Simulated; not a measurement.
# Bands by layer and vacuum level of the (100) face of hcp Re (12-atom slab), part 2 of 2

Aim: the bands that angle-resolved photoemission would see on the (100) face of hcp Re (12-atom slab), and the vacuum level. Spin–orbit coupling is left out of the bands unless a step names it.

DFT, PBEsol, plane-wave PAW, default files, scalar-relativistic.

So far, work function, upper face (eV): step 3 (relaxation) 4.80.

## (4) Layer-resolved bands, DOS and potential (continued)

The planar mean, electrostatic potential oscillates, so the rows of the table below give means over windows of 2.38 Å about each position, cut where the curve ends. Its maxima inside the range that stand out by 2 % of the span (Å: eV): 8.6: -6.67, 11.0: -6.24, 13.4: -6.23, 15.8: -6.24, 18.1: -6.67. Its minima: 7.4: -21.7, 9.8: -20.4, 12.2: -19.9, 14.6: -19.9, 16.9: -20.4, 19.3: -21.7.

From the Fermi level. Planar mean, electrostatic potential against z; means over each step:

| z (Å) | planar mean, electrostatic potential (eV) |
| --- | --- |
| 1.19 | 4.78 |
| 3.57 | 4.77 |
| 5.95 | -1.07 |
| 8.33 | -14.3 |
| 10.71 | -13.4 |
| 13.09 | -13.2 |
| 15.47 | -13.3 |
| 17.85 | -14.0 |
| 20.23 | -7.14 |
| 22.61 | 4.71 |
| 24.99 | 4.78 |

Shapes are the site's partial DOS without matrix elements, which overweights lines from ligand s bands. The intensity, Re L-beta5 by emission energy less the core level's binding energy, zero at the Fermi level; read off at these points:

emission energy less the core level's binding energy (eV), intensity, Re L-beta5 (% of the unpolarised maximum) and a bar from the least value:
```
   -11.50       12.7 
   -11.25       13.5 
   -11.00       14.4 #
   -10.75       15.3 #
   -10.50       16.4 #
   -10.25       17.5 ##
   -10.00       18.8 ##
    -9.75       20.2 ###
    -9.50       21.7 ###
    -9.25       23.4 ####
    -9.00       25.3 ####
    -8.75       27.4 #####
    -8.50       29.7 ######
    -8.25       32.3 #######
    -8.00       35.1 ########
    -7.75       38.1 #########
    -7.50       41.4 ##########
    -7.25       44.9 ###########
    -7.00       48.7 ############
    -6.75       52.6 ##############
    -6.50       56.7 ###############
    -6.25       60.8 #################
    -6.00       64.9 ##################
    -5.75       69.0 ###################
    -5.50       73.0 #####################
    -5.25       76.8 ######################
    -5.00       80.4 #######################
    -4.75       83.8 ########################
    -4.50       86.9 ##########################
    -4.25       89.8 ##########################
    -4.00       92.3 ###########################
    -3.75       94.6 ############################
    -3.50       96.4 #############################
    -3.25       98.0 #############################
    -3.00       99.1 ##############################
    -2.75       99.8 ##############################
    -2.50      100.0 ##############################
    -2.25       99.7 ##############################
    -2.00       98.8 ##############################
    -1.75       97.3 #############################
    -1.50       95.2 ############################
    -1.25       92.5 ###########################
    -1.00       89.1 ##########################
    -0.75       85.1 #########################
    -0.50       80.7 #######################
    -0.25       75.9 ######################
     0.00       70.9 ####################
     0.25       65.8 ##################
     0.50       60.8 #################
     0.75       55.9 ###############
     1.00       51.3 #############
     1.25       46.9 ############
```

Recipe: projected DOS times atomic cross section and asymmetry factor (linear light, 30° from the polarisation), occupied states only, Fermi edge at 300 K, a Lorentzian width of 0.05 eV growing by 0.03 eV per eV of binding energy, and a resolution of 0.2 eV. Each atom is damped by exp[−depth/(λ cos θ)], θ = 0° from the normal, λ from the universal curve. Curves are cut 10 eV under the photon energy, above any shell that the free atom's threshold puts out of reach, or at the lower edge of the window: 11.2 eV at 21.2 eV, 11.6 eV at 150 eV, 11.6 eV at 1486.7 eV, 11.6 eV at 2984.3 eV and 11.6 eV at 5414.7 eV. A star in tables and legends marks shells that hold the states left over by the projection (2.1 % of the filled ones), a stand-in for orbitals that the files don't project on. Matrix elements of the solid and inelastic losses aren't modelled, nor non-dipole terms, which matter above 3 keV.

Share of each shell in the spectrum's area (%), by photon energy:

| shell | 21.2 eV | 150 eV | 1486.7 eV | 2984.3 eV | 5414.7 eV |
| --- | --- | --- | --- | --- | --- |
| Re 6s | 0.1 | 6.6 | 2.8 | 3.9 | 6.6 |
| Re 5d | 99.6 | 93.2 | 97.0 | 95.8 | 92.9 |

Cross sections used, in Mb an electron:

| shell | 21.2 eV | 150 eV | 1486.7 eV | 2984.3 eV | 5414.7 eV |
| --- | --- | --- | --- | --- | --- |
| Re 6s | 0.043 | 0.0063 | 2.6e-4 | 8.2e-5 | 2.8e-5 |
| Re 5d | 5.4 | 0.014 | 0.0017 | 3.7e-4 | 7.6e-5 |

Regions along c: top from 17.0 to 23.6 Å, middle from 10.7 to 16.0 Å.

States with weight above 0.08 nearest the zero at Y of the zone, within the window kept, -8.0 to 1.1 eV (levels that the program groups as degenerate share a row):

| E (eV) | weight, total | weight, top | weight, middle |
| --- | --- | --- | --- |
| -1.72 | 2.00 | 0.40 | 0.82 |
| -1.60 | 2.00 | 0.41 | 0.88 |
| -1.34 | 2.00 | 0.83 | 0.18 |
| -1.28 | 2.00 | 0.56 | 0.54 |
| -0.68 | 2.00 | 0.67 | 0.47 |
| -0.53 | 2.00 | 0.53 | 0.83 |
| 0.09 | 2.00 | 0.41 | 0.72 |
| 0.20 | 2.00 | 0.51 | 0.81 |
| 0.32 | 2.00 | 0.19 | 1.21 |
| 0.48 | 2.00 | 0.93 | 0.10 |

States with weight above 0.08 nearest the zero at S of the zone, within the window kept, -8.0 to 1.1 eV (levels that the program groups as degenerate share a row):

| E (eV) | weight, total | weight, top | weight, middle |
| --- | --- | --- | --- |
| -2.02 | 2.00 | 0.42 | 0.92 |
| -1.60 | 2.00 | 0.48 | 0.79 |
| -1.02 | 2.00 | 0.52 | 0.54 |
| -0.85 | 2.00 | 0.45 | 0.93 |
| -0.31 | 2.00 | 0.67 | 0.41 |
| 0.04 | 2.00 | 0.44 | 0.91 |
| 0.12 | 2.00 | 0.48 | 0.67 |
| 0.14 | 2.00 | 0.39 | 1.02 |
| 0.61 | 2.00 | 0.43 | 0.94 |
| 0.94 | 2.00 | 0.58 | 0.57 |

The largest force component on a free atom is 0.025 eV/Å, so the atoms are at rest for these settings too. At the Fermi level the DOS is 11.29 states/eV a cell, and on the broadened curves Re 5d holds 87 % of the total there.

## (5) Outcome

```yaml
work_function: 4.78 eV
re_5d_centre_of_the_filled_part_above_minus_10_ev_from_the_plotted_curve_middle: -2.95 eV
re_5d_centre_of_the_filled_part_above_minus_10_ev_from_the_plotted_curve_layer_1: -2.54 eV
re_5d_centre_of_the_filled_part_above_minus_10_ev_from_the_plotted_curve_layer_3: -3.29 eV
```

What this shows: The Fermi level of the (100) face of hcp Re (12-atom slab) lies 4.78 eV below the vacuum. Only the strongest levels a point were stored, too few to count surface states. At 21.2 eV the valence spectrum has its highest listed peaks within 10.8 eV at 1.4 eV (Re 5d), 3.2 eV (Re 5d), 4.2 eV (Re 5d) and 5.2 eV (Re 5d). At 1486.7 eV the valence spectrum has its highest listed peaks within 11.2 eV at 0.9 eV (Re 5d), 1.4 eV (Re 5d), 3.2 eV (Re 5d), 4.2 eV (Re 5d) and 5.2 eV (Re 5d). The shell named is the one with most of the intensity, cross sections included, not always the one with most states there. Spin–orbit coupling is left out, which matters for the heavy atoms here. The slab's own atoms span 12.4 Å, so bulk bands appear as a few quantum-well levels, and states of the two faces can mix.

Run times and hardware (PBEsol, Re, cutoff 420 eV), all on 4 threads of Intel Xeon at 2.50GHz (Skylake/Cascade Lake), shared host:

| run | atoms | k-mesh | wall time |
| --- | --- | --- | --- |
| SCF | 2 | 12×12×6 | 1.7 s |
| relaxation of atoms | 12 | 12×8×1 | 2.1 min |
| SCF, states at listed k-points, fields at the nuclei and DOS | 12 | 14×8×1 | 80 s |

[Logs are printed without paths, hosts, clocks, repeated set-up lines and the standing remarks that a program may print on its own settings, such as how far it seeks lower states.]

[Hosts, paths, dates, database ids (printed as entryN), source tags and the programs' standing remarks are cut or masked in the printed files.]

[Maps of the electrostatic potential energy from the program leave out the sawtooth potential of an applied field or a dipole correction, so their vacuum need not be flat; work functions include it.]
